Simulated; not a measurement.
# MoSe2 (model structure): what the settings do to the optical spectrum

Settings are changed, step by step, from a base run on MoSe2 (model structure). The structure is a model built here, which may or may not match a known phase.

Calculated with an electronic-structure code; DFT, PBE, plane-wave PAW, default files, scalar-relativistic, independent-particle optical response without local fields.

### Step 1. The structure

The cell holds 3 atoms: 1 Mo and 2 Se. Its edges and angles: a = 3.394 Å, b = 3.394 Å, c = 30.419 Å, α = 90.0°, β = 90.0°, γ = 60.0°. All S replaced by Se in a single layer of MoS2. Vacuum lies along c. The height across the vacuum is the one that the program set for its solve, not the one typed.

### Step 2. Relaxation

Spectra hang on bond lengths, so the cell is first brought to its minimum.

This step: DFT, PBE, plane-wave PAW, default files, scalar-relativistic, relaxation.

The input, input.yaml:

```yaml
crystal:
  lattice:
    - [3.3943956, 0.0, 0.0]
    - [1.6971978, 2.93963283, 0.0]
    - [0.0, 0.0, 19.08115]
  atoms:
    - { symbol: Mo, position: [0.66666667, 0.66666667, 0.5001731] }
    - { symbol: Se, position: [0.0, 0.0, 0.41327313] }
    - { symbol: Se, position: [0.0, 0.0, 0.58672687] }
  periodic: [true, true, false]
kpoints:
  mp_grid: { grid: [9, 9, 1] }
scf:
  occupations: { method: fermi_dirac, width: 0.05 }
hamiltonian:
  xc: pbe
  pseudopotentials: { kind: paw }
output:
  forces: true
  stress: true
relax:
  f_tol: 0.02
  max_steps: 50
  cell: {}
```

On the command line:

```
> dft run input.yaml --threads 4 --pin off --max-ram 8192MiB --backend cpu --events-out ev --progress --plain --runs-dir out
```

Numbers of over 12 decimals in the logs are rounded to 6 here.

The program printed:

```text
[...]
cell:  # Å, volume = 290.3471 Å³
    - [3.319848, 0, 0]
    - [1.659924, 2.875073, 0]
    - [0, 0, 30.419393662002]
  atoms:
    - { symbol: Mo, position: [0.666667, 0.666667, 0.313671] }
    - { symbol: Se, position: [-5.659360386251371e-19, 3.7007434016308455e-17, 0.258807] }
    - { symbol: Se, position: [6.616012501899331e-19, 3.700743401630845e-17, 0.368534] }
[key lines of the parts left out:]
SCF converged after 8 iterations
Free energy (F): -15896.226668 eV
Fermi energy:    -4.596164 eV
P = ½ c Tr σ = 0.0008 N/m
```

The job ended after 13 s (4 threads of Arm Neoverse V2, shared host; peak memory 0.56 GiB).

With the open boundary the program solves in a cell lengthened to 30.4 Å along the normal; volumes below are of that cell.

The steps of the relaxation:

| step | energy less that of the first step (eV) | largest force component (eV/Å) | volume (Å³) |
| --- | --- | --- | --- |
| 1 | 0.0000 | 0.2094 | 303.53 |
| 2 | -0.0373 | 0.0902 | 286.54 |
| 3 | -0.0406 | 0.0887 | 290.75 |
| 4 | -0.0409 | 0.0237 | 290.50 |
| 5 | -0.0409 | 0.0003 | 290.35 |
| 6* | -0.0406 | 0.0003 | 290.35 |

Relaxation steps marked * repeat the geometry before them on a plane-wave basis chosen anew for their cell, so energy and pressure can jump there.

Forces are held to the 6 operations that the run works with; a distortion that breaks them can't arise in this run.

| cell as run | before | after | change |
| --- | --- | --- | --- |
| a (Å) | 3.394 | 3.320 | -2.2 % |
| b (Å) | 3.394 | 3.320 | -2.2 % |

The atoms that moved most (Å, along periodic axes as changes of fractional coordinates times the final cell, across vacuum about the mean position):

| atom | dx | dy | dz | length |
| --- | --- | --- | --- | --- |
| Se3 | 0.000 | 0.000 | 0.015 | 0.015 |
| Se2 | 0.000 | 0.000 | -0.013 | 0.013 |

The relaxed structure:

```xyz
3
Lattice="3.3198 0.0000 0.0000 1.6599 2.8751 0.0000 0.0000 0.0000 30.4194" Properties=species:S:1:pos:R:3
Mo    3.3198    1.9167    9.5417
Se    0.0000    0.0000    7.8727
Se    0.0000    0.0000   11.2106
```

The relaxation ends with a largest force component of 3.2e-4 eV/Å.

### Step 3. Spectrum

The spectrum is a sum over vertical transitions between filled and empty bands at the fixed density, so many empty bands are needed.

This step: DFT, PBE, plane-wave PAW, default files, scalar-relativistic, independent-particle optical response without local fields.

The input, input.yaml:

```yaml
crystal:
  lattice:
    - [3.3198478681, 0.0, 0.0]
    - [1.659923934, 2.8750725904, 0.0]
    - [0.0, 0.0, 18.34]
  atoms:
    - { symbol: Mo, position: [0.6666666667, 0.6666666667, 0.5000006792] }
    - { symbol: Se, position: [0.0, 0.0, 0.4090009577] }
    - { symbol: Se, position: [0.0, 0.0, 0.5909990423] }
kpoints:
  mp_grid: { grid: [9, 9, 1] }
scf:
  occupations: { method: fixed }
hamiltonian:
  xc: pbe
  pseudopotentials: { kind: paw }
output:
  optics:
    e_range: [0, 10]
    de: 0.05
    sigma: 0.05
    nscf_kmesh: { grid: [18, 18, 1] }
    bands: { spectra_wanted_up_to: 10 }
```

The program printed:

```text
[...]
Crystal: 3 atoms, lattice volume = 175.052 Å³
Basis set: ecut = 420 eV, 3457 PW (Γ)
Bands: 28, of which v1, the nominal top of the filled ones, is band 23 counted from 1 (22 counted from 0)
[...]
k-points: 12 of 81 (time reversal used)
[...]
SCF 1 converged in 10 iterations: F = -15896.226686 eV  dr2 = 1.17e-12
[...]
SCF converged after 10 iterations
Free energy (F): -15896.226686 eV
[...]
Fermi energy:    0.689273 eV
[...]
(head of the table of spectra)
# eps_inf(xx yy zz) = 6.803813 6.803813 3.909975
# eps_inf_bands = all
# eps_inf_summed_bands(xx yy zz) = 6.749880 6.749880 3.863004
# eps_inf_completed(xx yy zz) = 6.803813 6.803813 3.909975
# k_sum = mesh_cells
# eps2_relative_error = 0.0016
# eps_inf_relative_error = 0.0039
# f_sum_n_eff(xx yy zz) = 20.311676 20.311676 20.757531 of n_electrons = 46.000000
# f_sum_n_eff_momentum_only(xx yy zz) = 18.606114 18.606114 18.901215
# n_bands = 45
# n_bands_set_by = photon_energy
# valid_up_to_ev = 13.181458
# evaluated_top_ev = 77.650000
# all_electron_strengths = true
# band_completion = completed
# lanczos_steps = 10
# wanted_up_to_ev = 10.000000
# change_inside_cells = 0.0016 (estimated)
```

It took 32 s on 4 threads; peak memory 1.1 GiB; 2 min of CPU time.

Read-outs, printed or worked out from the files:

```
static polarisability along x                         : 8.470 Å
onset (0.5 % absorbance, or the direct gap if higher) : 1.449 eV
strongest absorbance peak                             : 2.367 eV
peak absorbance                                       : 25.63 %
least direct gap on the mesh                          : 1.449 eV
bands summed                                          : 45
spectra valid up to                                   : 13.18 eV
program's estimate of the k-sum error in Im epsilon   : 0.16 %
electrons in the f-sum                                : 20.31
```

The absorbance of the free sheet, E ∥ x or y has structure finer than the step of the table below, so its rows give means over 0.5 eV, whole bins alone (the curve runs from 0 to 10 eV). Peaks (eV: height): 2.35: 25.2, 3.00: 24.2, 3.90: 23.0, 4.65: 18.2, 5.85: 19.0, 8.00: 9.06, 9.75: 18.2.

Table of absorbance of the free sheet, E ∥ x or y by photon energy; means over each step:

| photon energy (eV) | absorbance of the free sheet, E ∥ x or y (%) |
| --- | --- |
| 1.0 | 0 |
| 1.5 | 2.77 |
| 2.0 | 6.30 |
| 2.5 | 17.9 |
| 3.0 | 17.8 |
| 3.5 | 15.9 |
| 4.0 | 18.2 |
| 4.5 | 15.4 |
| 5.0 | 13.6 |
| 5.5 | 15.7 |
| 6.0 | 13.4 |
| 6.5 | 6.98 |
| 7.0 | 7.54 |
| 7.5 | 4.14 |
| 8.0 | 7.67 |
| 8.5 | 6.82 |
| 9.0 | 8.68 |
| 9.5 | 15.0 |

### Step 4. Sum at the mesh points, 16×16×1

Without k·p interpolation the sum runs over the mesh points alone, as most programs do it; it is cheaper and noisier.

input.yaml: that of step 3 with these lines changed.

```diff
@@ -21,3 +21,4 @@
     sigma: 0.05
-    nscf_kmesh: { grid: [18, 18, 1] }
+    nscf_kmesh: { grid: [16, 16, 1] }
+    kdotp_interpolation: "off"
     bands: { spectra_wanted_up_to: 10 }
```

The program printed:

```text
[...]
Crystal: 3 atoms, lattice volume = 175.052 Å³
Basis set: ecut = 420 eV, 3457 PW (Γ)
Bands: 28, of which v1, the nominal top of the filled ones, is band 23 counted from 1 (22 counted from 0)
[...]
k-points: 12 of 81 (time reversal used)
[...]
SCF 1 converged in 10 iterations: F = -15896.226686 eV  dr2 = 1.17e-12
[...]
SCF converged after 10 iterations
Free energy (F): -15896.226686 eV
[...]
Fermi energy:    0.689273 eV
[...]
(head of the table of spectra)
# eps_inf(xx yy zz) = 6.803544 6.803544 3.910054
# eps_inf_bands = all
# eps_inf_summed_bands(xx yy zz) = 6.749502 6.749502 3.863156
# eps_inf_completed(xx yy zz) = 6.803544 6.803544 3.910054
# k_sum = mesh_points (output.optics.kdotp_interpolation: off)
# eps_inf_relative_error = 0.0043
# f_sum_n_eff(xx yy zz) = 20.299081 20.299081 20.757693 of n_electrons = 46.000000
# f_sum_n_eff_momentum_only(xx yy zz) = 18.599826 18.599826 18.902803
# n_bands = 45
# n_bands_set_by = photon_energy
# valid_up_to_ev = 13.188858
# evaluated_top_ev = 77.650000
# all_electron_strengths = true
# band_completion = completed
# lanczos_steps = 10
# wanted_up_to_ev = 10.000000
```

Wall time 15 s (4 threads); peak memory 0.64 GiB; 54 s of CPU time.

This step gave:

| Quantity | Value |
| --- | --- |
| least direct gap on the mesh | 1.532 eV |
| spectra valid up to | 13.19 eV |
| electrons in the f-sum | 20.30 |

The sum runs over mesh points 0.14 Å⁻¹ apart with no interpolation, so peaks are partly noise of the mesh and static values carry its error.

The absorbance of the free sheet has structure finer than the step of the table below, so its rows give means over 0.25 eV, whole bins alone (the curve runs from 0 to 10 eV). Peaks (eV: height): base run 2.350: 25.2, 3.000: 24.2, 3.900: 23.0, 4.650: 18.2, 5.850: 19.0, 8.000: 9.06, 9.750: 18.2; sum at the mesh points, 16×16×1 2.350: 25.4, 3.000: 27.1, 3.350: 28.1, 3.850: 29.4, 4.000: 27.1, 4.450: 27.9, 9.650: 24.3.

The runs together. The absorbance of the free sheet by photon energy; means over each step:

| photon energy (eV) | base run (%) | sum at the mesh points, 16×16×1 (%) |
| --- | --- | --- |
| 1.00 | 0 | 0 |
| 1.25 | 0.0213 | 4.4e-4 |
| 1.50 | 3.22 | 3.39 |
| 1.75 | 4.66 | 3.59 |
| 2.00 | 5.73 | 6.53 |
| 2.25 | 14.6 | 14.6 |
| 2.50 | 20.0 | 20.3 |
| 2.75 | 11.0 | 10.3 |
| 3.00 | 20.1 | 20.5 |
| 3.25 | 20.1 | 19.1 |
| 3.50 | 14.9 | 14.2 |
| 3.75 | 16.0 | 13.5 |
| 4.00 | 19.6 | 22.1 |
| 4.25 | 14.9 | 9.21 |
| 4.50 | 14.9 | 18.9 |
| 4.75 | 15.8 | 12.1 |
| 5.00 | 13.7 | 15.7 |
| 5.25 | 13.7 | 11.9 |
| 5.50 | 15.3 | 14.9 |
| 5.75 | 17.6 | 18.2 |
| 6.00 | 12.7 | 13.1 |
| 6.25 | 9.65 | 8.83 |
| 6.50 | 5.52 | 5.35 |
| 6.75 | 7.85 | 8.87 |
| 7.00 | 7.29 | 6.32 |
| 7.25 | 6.16 | 5.97 |
| 7.50 | 3.39 | 3.65 |
| 7.75 | 6.59 | 7.23 |
| 8.00 | 8.12 | 7.66 |
| 8.25 | 6.08 | 4.07 |
| 8.50 | 6.98 | 8.92 |
| 8.75 | 7.80 | 7.94 |
| 9.00 | 8.65 | 8.29 |
| 9.25 | 11.0 | 9.66 |
| 9.50 | 15.1 | 14.3 |
| 9.75 | 17.3 | 17.8 |

The static polarisability stays at 8.47 Å and the least direct gap goes from 1.45 to 1.53 eV, in 45 % of the base run's time.

### Step 5. Open boundary along the normal

Images of the sheet along the normal can still act on each other, so their distance or their coupling is changed.

input.yaml: that of step 4 with these lines changed.

```diff
@@ -9,2 +9,3 @@
     - { symbol: Se, position: [0.0, 0.0, 0.5909990423] }
+  periodic: [true, true, false]
 kpoints:
@@ -21,4 +22,3 @@
     sigma: 0.05
-    nscf_kmesh: { grid: [16, 16, 1] }
-    kdotp_interpolation: "off"
+    nscf_kmesh: { grid: [18, 18, 1] }
     bands: { spectra_wanted_up_to: 10 }
```

The program printed:

```text
[...]
Crystal: 3 atoms, lattice volume = 290.884 Å³
Basis set: ecut = 420 eV, 5777 PW (Γ)
Bands: 28, of which v1, the nominal top of the filled ones, is band 23 counted from 1 (22 counted from 0)
[...]
k-points: 12 of 81 (time reversal used)
[...]
SCF 1 converged in 11 iterations: F = -15896.226629 eV  dr2 = 5.45e-13
[...]
SCF converged after 11 iterations
Free energy (F): -15896.226629 eV
[...]
Fermi energy:    -5.319523 eV
[...]
(head of the table of spectra)
# eps_inf(xx yy zz) = 4.492581 4.492581 2.751218
# eps_inf_bands = all
# eps_inf_summed_bands(xx yy zz) = 4.461292 4.461292 2.723744
# eps_inf_completed(xx yy zz) = 4.492581 4.492581 2.751218
# k_sum = mesh_cells
# eps2_relative_error = 0.0016
# eps_inf_relative_error = 0.0039
# f_sum_n_eff(xx yy zz) = 20.393765 20.393765 20.824528 of n_electrons = 46.000000
# f_sum_n_eff_momentum_only(xx yy zz) = 18.673000 18.673000 18.959012
# n_bands = 50
# n_bands_set_by = photon_energy
# valid_up_to_ev = 13.438223
# evaluated_top_ev = 78.150000
# all_electron_strengths = true
# band_completion = completed
# lanczos_steps = 9
# wanted_up_to_ev = 10.000000
# change_inside_cells = 0.0010 (estimated)
```

The job ended after 59 s (4 threads; peak memory 1.3 GiB; 3.8 min of CPU time).

Read-outs, printed or worked out from the files:

```
least direct gap on the mesh : 1.449 eV
bands summed                 : 50
spectra valid up to          : 13.44 eV
electrons in the f-sum       : 20.39
```

The absorbance of the free sheet has structure finer than the step of the table below, so its rows give means over 0.25 eV, whole bins alone (the curve runs from 0 to 10 eV). Peaks (eV: height): base run 2.350: 25.2, 3.000: 24.2, 3.900: 23.0, 4.650: 18.2, 5.850: 19.0, 8.000: 9.06, 9.750: 18.2; open boundary along the normal 2.350: 25.2, 3.000: 24.2, 3.900: 23.0, 4.650: 18.2, 5.850: 19.0, 8.000: 9.06, 9.850: 17.4.

The runs together. Absorbance of the free sheet against photon energy; means over each step:

| photon energy (eV) | base run (%) | open boundary along the normal (%) |
| --- | --- | --- |
| 1.00 | 0 | 0 |
| 1.25 | 0.0213 | 0.0214 |
| 1.50 | 3.22 | 3.23 |
| 1.75 | 4.66 | 4.66 |
| 2.00 | 5.73 | 5.73 |
| 2.25 | 14.6 | 14.6 |
| 2.50 | 20.0 | 20.0 |
| 2.75 | 11.0 | 11.0 |
| 3.00 | 20.1 | 20.1 |
| 3.25 | 20.1 | 20.1 |
| 3.50 | 14.9 | 14.9 |
| 3.75 | 16.0 | 16.0 |
| 4.00 | 19.6 | 19.6 |
| 4.25 | 14.9 | 14.9 |
| 4.50 | 14.9 | 14.9 |
| 4.75 | 15.8 | 15.8 |
| 5.00 | 13.7 | 13.7 |
| 5.25 | 13.7 | 13.7 |
| 5.50 | 15.3 | 15.3 |
| 5.75 | 17.6 | 17.6 |
| 6.00 | 12.7 | 12.7 |
| 6.25 | 9.65 | 9.64 |
| 6.50 | 5.52 | 5.52 |
| 6.75 | 7.85 | 7.80 |
| 7.00 | 7.29 | 7.36 |
| 7.25 | 6.16 | 6.26 |
| 7.50 | 3.39 | 3.50 |
| 7.75 | 6.59 | 6.11 |
| 8.00 | 8.12 | 8.07 |
| 8.25 | 6.08 | 5.97 |
| 8.50 | 6.98 | 7.74 |
| 8.75 | 7.80 | 7.54 |
| 9.00 | 8.65 | 8.72 |
| 9.25 | 11.0 | 12.7 |
| 9.50 | 15.1 | 13.6 |
| 9.75 | 17.3 | 16.0 |

The static polarisability stays at 8.47 Å, the least direct gap stays at 1.45 eV, the onset stays at 1.45 eV and the strongest peak stays at 2.37 eV, at 1.8 times the base run's time.

### Step 6. A changed input

In this try the input is made faulty on purpose, to show what that does.

input.yaml: that of step 5 with these lines changed.

```diff
@@ -9,3 +9,2 @@
     - { symbol: Se, position: [0.0, 0.0, 0.5909990423] }
-  periodic: [true, true, false]
 kpoints:
@@ -13,3 +12,4 @@
 scf:
-  occupations: { method: fixed }
+  occupations: { method: gaussian, width: 1.0 }
+  max_iter: 100
 hamiltonian:
```

The program printed:

```text
Warning: the atoms were moved onto the symmetric positions of the space group found under crystal.symmetry.tolerance 1.0e-5 (fractional; no operation is sought that the atoms, as they stand in a round, miss by more than twice it, and no atom is moved by as much as it), and the run uses the moved positions. Before a round's move an operation carried an atom to 1.66e-5 Å from where it should land, the largest such dist [...]
band count auto-derived: 33 (N_el = 46.0; filled up to band 23; 28 by the electrons, moments and atoms)
[...]
Crystal: 3 atoms, lattice volume = 175.052 Å³
Basis set: ecut = 420 eV, 3457 PW (Γ)
Bands: 33, of which v1, the nominal top of the filled ones, is band 23 counted from 1 (22 counted from 0)
Symmetry: 12 space group operations
[...]
k-points: 12 of 81 (time reversal used)
[...]
SCF iter   1: F=—  HF=-15896.293192 eV  |F-HF|=—  |Δ(HF+E_count)|=         —  Δρ=2.78e-3  dr2=5.26e-3  ethr=1.77e-3  ⟨swp⟩=7.6  Hψ=1868  notcnv=0
[...]
SCF iter   9: F=-15896.301932 eV  HF=-15896.301932 eV  |F-HF|=1.09e-11  |Δ(HF+E_count)|=  3.46e-11  Δρ=5.52e-8  dr2=6.82e-12  ethr=1.00e-12  ⟨swp⟩=10.8  Hψ=1555  notcnv=0
SCF 1 converged in 9 iterations: F = -15896.301932 eV  dr2 = 6.82e-12
[...]
NSCF: frozen V_eff on 37 k-points
[...]
output.optics: what the bands over the 61 summed would add to eps1, eps2 and the energy-loss function is held between a lower and an upper bound (6 Lanczos steps). eps1, eps2 and their loss function (loss_summed_bands) are given on every row as the summed bands alone make them. Along an axis, on a row where the two bounds hold the loss function to about 1 % of the greater of itself and 0.5 % of |1/eps|, its cell (loss_completed) is given, with the completed eps1 and eps2 that it is formed of (a cell that is left empty reads nan in the table and null in the record). The two bounds hold it so along every axis on all 201 rows up to 10.000 eV. [rest of the remark cut]
SCF converged after 9 iterations
Free energy (F): -15896.301932 eV
[...]
Internal energy: -15895.932752 eV  (E = F + TS)
E sigma→0 (E₀):  -15896.117342 eV
Entropy (-TS):   -0.369180 eV (-123.060 meV/atom)
Fermi energy:    1.326231 eV
[...]
--- Band table (eV; the first three rows and the last of 12) ---
  k-point 0: bands = [... 19 lower, -1.1445, -0.4739, -0.4739, 0.4309, 3.5035, 3.5035, 3.7374, 3.7374, ... 6 higher]
  k-point 1: bands = [... 19 lower, -1.2879, -0.7342, -0.2886, 0.3663, 3.1106, 3.1113, 3.4981, 3.7437, ... 6 higher]
  k-point 2: bands = [... 19 lower, -1.2714, -0.8593, -0.5398, 0.0214, 2.5364, 3.0178, 3.0771, 4.1916, ... 6 higher]
  k-point 11: bands = [... 19 lower, -2.7092, -2.2371, -1.4284, 0.6793, 2.1325, 3.2685, 3.7247, 5.0086, ... 6 higher]
```

Elapsed: 38 s, on 4 threads; peak memory 1.1 GiB; 2.4 min of CPU time.

The column dr2 measures how far the density is from self-consistency, as an energy; F and HF (Harris–Foulkes) agree once it is small.

The run finished. A setting was moved off its sound value on purpose, so it serves as a test and not as the result.

The fault put into the input: a smearing of electronvolts (scf.occupations = {"method": "gaussian", "width": 1.0}).

The base run's input doesn't have this fault.

The static polarisability goes from 8.47 to 8.45 Å, the least direct gap stays at 1.45 eV, the onset stays at 1.45 eV and the strongest peak stays at 2.37 eV, at about the same cost.

The absorbance of the free sheet has structure finer than the step of the table below, so its rows give means over 0.25 eV, whole bins alone (the curve runs from 0 to 10 eV). Peaks (eV: height): sound run 2.350: 25.2, 3.000: 24.2, 3.900: 23.0, 4.650: 18.2, 5.850: 19.0, 8.000: 9.06, 9.750: 18.2; this run 2.350: 25.3, 3.000: 23.7, 3.900: 23.2, 4.700: 18.3, 5.850: 18.6, 8.000: 9.16, 9.750: 18.2.

The runs together. The absorbance of the free sheet by photon energy; means over each step:

| photon energy (eV) | sound run (%) | this run (%) |
| --- | --- | --- |
| 1.00 | 0 | 0 |
| 1.25 | 0.0213 | 0.0165 |
| 1.50 | 3.22 | 3.15 |
| 1.75 | 4.66 | 4.65 |
| 2.00 | 5.73 | 5.67 |
| 2.25 | 14.6 | 14.4 |
| 2.50 | 20.0 | 20.2 |
| 2.75 | 11.0 | 11.0 |
| 3.00 | 20.1 | 20.0 |
| 3.25 | 20.1 | 20.0 |
| 3.50 | 14.9 | 14.9 |
| 3.75 | 16.0 | 15.9 |
| 4.00 | 19.6 | 19.6 |
| 4.25 | 14.9 | 14.9 |
| 4.50 | 14.9 | 14.8 |
| 4.75 | 15.8 | 15.8 |
| 5.00 | 13.7 | 13.7 |
| 5.25 | 13.7 | 13.5 |
| 5.50 | 15.3 | 15.2 |
| 5.75 | 17.6 | 17.5 |
| 6.00 | 12.7 | 13.1 |
| 6.25 | 9.65 | 9.75 |
| 6.50 | 5.52 | 5.48 |
| 6.75 | 7.85 | 7.84 |
| 7.00 | 7.29 | 7.29 |
| 7.25 | 6.16 | 6.31 |
| 7.50 | 3.39 | 3.41 |
| 7.75 | 6.59 | 6.53 |
| 8.00 | 8.12 | 8.23 |
| 8.25 | 6.08 | 6.17 |
| 8.50 | 6.98 | 7.01 |
| 8.75 | 7.80 | 7.82 |
| 9.00 | 8.65 | 8.66 |
| 9.25 | 11.0 | 11.0 |
| 9.50 | 15.1 | 15.1 |
| 9.75 | 17.3 | 17.2 |

[end of part 1 of 2]

[Logs are printed without paths, hosts, clocks, repeated set-up lines and the standing remarks that a program may print on its own settings, such as how far it seeks lower states.]

[Hosts, paths, dates, database ids (printed as entryN), source tags and the programs' standing remarks are cut or masked in the printed files.]
